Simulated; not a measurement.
# The vacancy V_B in BP (F-43m) at charge +1, part 2 of 2

Aim: the structure, spin and electronic states of V_B in BP (F-43m) with charge +1. The model is a cell of 54 host atoms with 1 B taken out.

Plane-wave PAW DFT, r2SCAN; relaxation and single points of a defect supercell at fixed charge in a uniform background.

So far: The structure; Geometry, r2SCAN.

### 3. Single point on the relaxed structure

Level of this step: plane-wave PAW DFT, r2SCAN; single point of a charged defect supercell on the structure relaxed with r2SCAN.

This run also reports how far each state near the gap is spread, and the spin density at the nuclei.

qp1_M2.point/input.yaml reads:

```yaml
crystal:
  checkpoint: "../qp1_M2.relax.run"
  host: checkpoint
total_charge: 1
basis:
  ecutwfc: 500
  xc_grid: 2
hamiltonian:
  xc: r2scan
kpoints:
  mp_grid: { grid: [2, 2, 2], shift: [0.5, 0.5, 0.5] }
magnetization:
  spin_polarized: true
  initial_magnetization: 2
  spin_locking: { lock_magnetization: hard }
scf:
  occupations: { method: fixed }
  max_iter: 80
output:
  forces: true
  eigenvalues: true
  charged_corrections:
    epsilon: 9.31
    static_epsilon: 9.42
    defect_position: [0.666667, 0.333333, 0.666667]
  eigenstates: { localisation: true }
  populations: true
  efg: {}
checkpoint:
  read: "../qp1_M2.relax.run"
  write: "../qp1_M2.point.run"
  compress: false
  write_wavefunctions: false
  write_every: 100000
```

Started as:

```console
$ dft run input.yaml --threads 4 --pin off --max-ram 7536MiB --backend cpu --events-out ev --progress --plain --runs-dir out
```

Numbers of over 12 decimals in the logs are rounded to 6 here.

What it wrote:

```text
[...]
crystal.checkpoint: the structure is that of <dir>, a `relax` run, at its step 5: its result, under r2scan at a charge of 1 e; 53 atoms read, 0 with a starting moment; crystal.structure_sha256 for this input is
[...]
Crystal: 53 atoms, lattice volume = 630.197 Å³
Basis set: ecut = 500 eV, 16049 PW (Γ), exchange–correlation on 144×144×144 points (8 copies of the dense FFT grid, shifted against one another)
Bands: 160, of which v1, the nominal top of the filled ones, is band 106 counted from 1 (105 counted from 0)
Symmetry: 1 space group operations
[...]
k-points: 4 of 8 (time reversal used)
[...]
Stability of the state it starts from, as read at its close in the collinear treatment: not read, because the mixer in use, unlike msr1, does not test its closes by its own steps (another_mixer); its run was given moments
Starting moments: Σ|m| = 2 μB on 53 of 53 sites; this step starts from the density that it was given
[...]
SCF iter   1: F=—  HF=-24598.784940 eV  |F-HF|=—  |Δ(HF+E_count)|=         —  Δρ=4.77e-7 (↑4.77e-7 ↓3.08e-7)  dr2=4.05e-9  dr2_τ=1.79e-11  dr2_m=2.47e-10  M=2.000 μB ∫|m|=2.161 μB  β_m=1.20  ethr=6.05e-12  ⟨swp⟩=3.9  Hψ=3010  notcnv=0
[...]
SCF iter   2: F=-24598.784940 eV  HF=-24598.784940 eV  |F-HF|=1.82e-10  |Δ(HF+E_count)|=   1.32e-9  Δρ=3.71e-7 (↑3.71e-7 ↓2.38e-7)  dr2=2.45e-9  dr2_τ=1.02e-11  dr2_m=1.28e-10  M=2.000 μB ∫|m|=2.161 μB  ethr=1.91e-12  ⟨swp⟩=2.9  Hψ=2168  notcnv=0
SCF 1 converged in 2 iterations: F = -24598.784940 eV  dr2 = 2.45e-9
[...]
this state was not tested for a lower state beside it, because the mixer in use, unlike msr1, does not test its closes by its own steps (another_mixer; see scf.mixing.algorithm and scf.lower_state_search)
SCF converged after 2 iterations
Magnetization: 2.0000 μB (107.0000 up, 105.0000 down)
Absolute magnetization: 2.1652 μB (∫|ρ↑−ρ↓|, with the PAW one-centre terms)
[...]
Per-site moments (μB) at R_I (Å): [(0.000583344, 0.808266), (0.014790, 0.806912), (0.000399314, 0.808750), [... 50 left out ...]
Free energy (F): -24598.784940 eV
[...]
Internal energy: -24598.784940 eV  (E = F + TS)
E sigma→0 (E₀):  -24598.784940 eV
Fermi energy:    9.091461 (↑ 9.461327, ↓ 8.529854) eV
[...]
--- Forces (eV/Å), atoms counted from 1 ---
  atom   1  B     -0.00076820    -0.00395501     0.00232324
  atom   2  P     -0.00071736     0.00126454    -0.00107366
  [... 2 atoms left out ...]
  atom   5  B      0.00214980    -0.00374784     0.00419698
  [... 3 atoms left out ...]
  atom   9  B      0.00281732    -0.00009413    -0.00144044
  [... 12 atoms left out ...]
  atom  22  P      0.00052332     0.00183315     0.00224864
  [... 1 atom left out ...]
  atom  24  P     -0.00271196    -0.00221374     0.01047375
  atom  25  B      0.00044212     0.00215407    -0.00314220
  [... 2 atoms left out ...]
  atom  28  P      0.00725822    -0.00427566     0.00290984
  atom  29  B     -0.00540227     0.00258724     0.00021349
  [... 7 atoms left out ...]
  atom  37  B     -0.00306420     0.00000960    -0.00113818
  [... 2 atoms left out ...]
  atom  40  P     -0.00604457     0.00419862     0.00053098
  atom  41  B      0.00250206    -0.00085039    -0.00086762
  [... 12 atoms left out ...]
  max |Σ_I F_I| component: 2.83e-3 eV/Å
--- PAW observables at the nuclei: V_zz in 10²¹ V/m², potentials from the cell's mean, atoms counted from 1 ---
  [... 8 lines on atoms farther from the defect left out ...]
  atom   5  B  V_zz =    +0.331096   η = 0.1896   by run symmetry: allowed
            electrostatic potential = -325.507202 V   contact ρ = 484.784260 e/Å³   contact ρ_s (e/Å³): all electrons +0.041366, valence +0.045284
  [... 6 lines on atoms farther from the defect left out ...]
  atom   9  B  V_zz =    +0.441685   η = 0.2533   by run symmetry: allowed
[...]
atom  22  P  V_zz =    +1.977636   η = 0.1481   by run symmetry: allowed
[...]
atom  24  P  V_zz =    +7.081123   η = 0.0244   by run symmetry: allowed
[...]
atom  25  B  V_zz =    +0.469909   η = 0.2407   by run symmetry: allowed
[...]
atom  28  P  V_zz =    +5.178813   η = 0.0814   by run symmetry: allowed
[...]
atom  29  B  V_zz =    +0.213507   η = 0.1663   by run symmetry: allowed
[...]
atom  37  B  V_zz =    +0.439629   η = 0.2239   by run symmetry: allowed
[...]
atom  40  P  V_zz =    +5.685022   η = 0.0700   by run symmetry: allowed
[...]
atom  41  B  V_zz =    +0.201531   η = 0.1074   by run symmetry: allowed
[...]
--- Charged-cell corrections in eV (Makov–Payne, q = +1.000 e, ε = 9.310 of the electrons, 9.420 with the ions) ---
[...]
E_corr1          = +0.260527  (monopole, q²α_M/2εL)
  F Makov-Payne    = n/a  (the rows are of the electrons' constant alone; dft place-levels tells what screens the charge)
[...]
--- Band table (eV; the first three rows and the last of 8) ---
[...]
[... further k-points left out ...]
--- Löwdin populations: 53 sites ---
  site symbol       q [e]    m [muB]
     0      B      3.6792     0.0006
     1      P      4.2176     0.0324
  [... 2 atoms left out ...]
     4      B      3.6679     0.0069
  [... 3 atoms left out ...]
     8      B      3.6616    -0.0063
  [... 12 atoms left out ...]
    21      P      4.4591     0.5654
  [... 1 atom left out ...]
    23      P      4.3745     0.2325
    24      B      3.6627    -0.0008
  [... 2 atoms left out ...]
    27      P      4.4035     0.3826
    28      B      3.6697     0.0124
  [... 7 atoms left out ...]
    36      B      3.6644     0.0028
  [... 2 atoms left out ...]
    39      P      4.3967     0.3443
    40      B      3.6704     0.0134
  [... 12 atoms left out ...]
  spilling = 0.008457 (of n_electrons = 212.000000)
```

It took 48 s on 4 threads of Arm Neoverse V2, shared host; peak memory 2.8 GiB; 3.1 min of CPU time.

States next to the filling edge at the first k-point, on the run's own zero (eigenstates.tsv). The participation number counts the atoms that a state is spread over, of 53; bands count from 0.

| spin | band | energy (eV) | occupation | participation | largest share on | share |
| --- | --- | --- | --- | --- | --- | --- |
| down | 99 | 7.526 | 1.00 | 46.2 | B50 | 0.03 |
| down | 100 | 7.769 | 1.00 | 45.7 | P42 | 0.03 |
| down | 101 | 7.777 | 1.00 | 45.3 | P46 | 0.04 |
| down | 102 | 7.877 | 1.00 | 43.9 | P47 | 0.04 |
| down | 103 | 8.523 | 1.00 | 42.2 | P24 | 0.04 |
| down | 104 | 8.530 | 1.00 | 42.8 | P28 | 0.04 |
| down | 105 | 9.659 | 0.00 | 6.0 | P22 | 0.38 |
| down | 106 | 9.976 | 0.00 | 9.8 | P24 | 0.26 |
| down | 107 | 10.068 | 0.00 | 8.5 | P28 | 0.26 |
| down | 108 | 11.045 | 0.00 | 50.7 | P24 | 0.03 |
| down | 109 | 11.054 | 0.00 | 51.0 | P28 | 0.03 |
| up | 101 | 7.734 | 1.00 | 44.4 | P46 | 0.04 |
| up | 102 | 7.776 | 1.00 | 39.1 | P22 | 0.05 |
| up | 103 | 8.404 | 1.00 | 36.8 | P28 | 0.07 |
| up | 104 | 8.425 | 1.00 | 37.5 | P24 | 0.07 |
| up | 105 | 8.760 | 1.00 | 8.5 | P22 | 0.31 |
| up | 106 | 9.461 | 1.00 | 12.1 | P28 | 0.21 |
| up | 107 | 9.543 | 0.00 | 11.4 | P24 | 0.25 |
| up | 108 | 11.008 | 0.00 | 51.8 | P49 | 0.03 |
| up | 109 | 11.009 | 0.00 | 51.7 | P44 | 0.03 |
| up | 110 | 11.010 | 0.00 | 51.6 | P8 | 0.03 |
| up | 111 | 11.305 | 0.00 | 48.6 | P6 | 0.03 |

Under r2SCAN at the first k-point of a 2×2×2 shifted mesh, the highest filled state is spin up, spread over 12 of 53 atoms, and the lowest empty one, 0.08 eV above it, is spin up, spread over 11 of 53 atoms.

Löwdin populations of the atoms near the centre, and their excess over far atoms of the same element, which can also hold differences between inequivalent host sites (the log counts sites from 0):

| atom | distance from the centre (Å) | electrons | excess |
| --- | --- | --- | --- |
| P22 | 2.01 | 4.459 | 0.240 |
| P40 | 2.04 | 4.397 | 0.178 |
| P24 | 2.04 | 4.374 | 0.156 |
| P28 | 2.05 | 4.404 | 0.185 |
| B37 | 3.18 | 3.664 | -0.014 |
| B25 | 3.19 | 3.663 | -0.016 |
| B5 | 3.19 | 3.668 | -0.011 |
| B41 | 3.20 | 3.670 | -0.008 |

The largest moments in the atoms' spheres: P22 0.19, P28 0.13, P40 0.12, P24 0.08, P34 0.03, P4 0.03 μB.

Isotropic hyperfine couplings from the contact spin densities (Fermi contact term with core polarisation, no dipolar part), the largest:

| atom | isotope | distance from the centre (Å) | contact spin density (e/Å³) | A (MHz) |
| --- | --- | --- | --- | --- |
| P22 | 31P | 2.01 | 2.98 | 399.4 |
| P28 | 31P | 2.05 | 1.96 | 263.4 |
| P40 | 31P | 2.04 | 1.80 | 241.9 |
| P24 | 31P | 2.04 | 1.34 | 179.5 |
| P34 | 31P | 4.93 | 0.603 | 80.9 |
| P4 | 31P | 4.93 | 0.588 | 79.0 |
| P20 | 31P | 4.93 | 0.547 | 73.4 |
| P16 | 31P | 4.94 | 0.537 | 72.1 |
| P32 | 31P | 4.94 | 0.520 | 69.8 |
| P2 | 31P | 4.95 | 0.514 | 69.0 |

From the caveats of place-levels on the r2SCAN run of this state at a 2×2×2 shifted mesh, each cut to its opening words:

- charge +1 (2 μB): it parts from the run at its places by a charge that spreads by about 1.4 Å along one vector (1.4 Å or more is wide), by its potential at epsilon 9.31, taken [...]
- charge +1 (2 μB): its alignment with the host at atomic sites is doubtful: the mean over the far sites moves by -0.1615 eV from their farther parts to their nearer, more than [...]
- charge +1 (2 μB): its moments are held at its close (magnetization.spin_locking), by a field of 0.153 eV a Bohr magneton, and its energy and levels are of the state that this [...]
- charge +1 (2 μB): filled levels lie above empty ones at the fixed electron count
- charge +1 (2 μB): flagged: stability check not made

### 4. What came out

```
charge                                                                 : +1
total moment                                                           : 2.00 μB, locked in the input
energy over the lowest state of this charge, uncorrected               : 0.48 eV
energy gained in the first finished relaxation of this state as set up : 1.35 eV, from the randomly displaced start
largest displacement from the ideal sites                              : 0.08 Å
atoms nearest to the centre                                            : P 2.01, P 2.04, P 2.04, P 2.05, B 3.18, B 3.19, B 3.19, B 3.20, B 3.20, B 3.20, B 3.20, B 3.21, B 3.21, B 3.21 Å
correction by place-levels, image charge and alignment (r2SCAN)        : -0.07 eV
highest filled state at the first k-point                              : spin up, spread over 12 of 53 atoms
lowest empty state at the first k-point                                : 0.08 eV above it, spin up, spread over 11 of 53 atoms
largest contact hyperfine coupling                                     : 399 MHz (31P, P22)
```

At charge +1 the cell relaxes by 1.35 eV from its start (a figure that depends in part on that start) in its first finished relaxation; after the last one (r2SCAN) atoms stand up to 0.08 Å from the ideal sites; at the first k-point the highest filled state is spread over 12 of 53 atoms and the lowest empty one lies 0.08 eV above it. place-levels (r2SCAN) holds charge +1 at 0 μB (lowest) and 2 μB (0.49 eV over the lowest), and puts (+1/0) at 0.25 eV above the valence top, with a gap of 1.41 eV. Another run of this charge, with another spin or start, lies 0.48 eV lower under r2SCAN at a 2×2×2 shifted mesh, so this is not the ground state. The energy fell by 1.346 eV from the randomly displaced start; against the sites as typed, P24 ends farthest off, by 0.08 Å, once the mean shift is taken out. What this leaves open: r2SCAN makes the gap too small and tends to spread out bound carriers.

[Logs are printed without paths, hosts, clocks, repeated set-up lines and the standing remarks that a program may print on its own settings, such as how far it seeks lower states.]

[Hosts, paths, dates, database ids (printed as entryN), source tags and the programs' standing remarks are cut or masked in the printed files.]

[A defect's name tells the site on which it was built; relaxed atoms can leave that site.]

[For some hosts the program warned that the k-mesh of the response run may be too coarse for force constants and the static dielectric constant; such warnings are not shown here.]
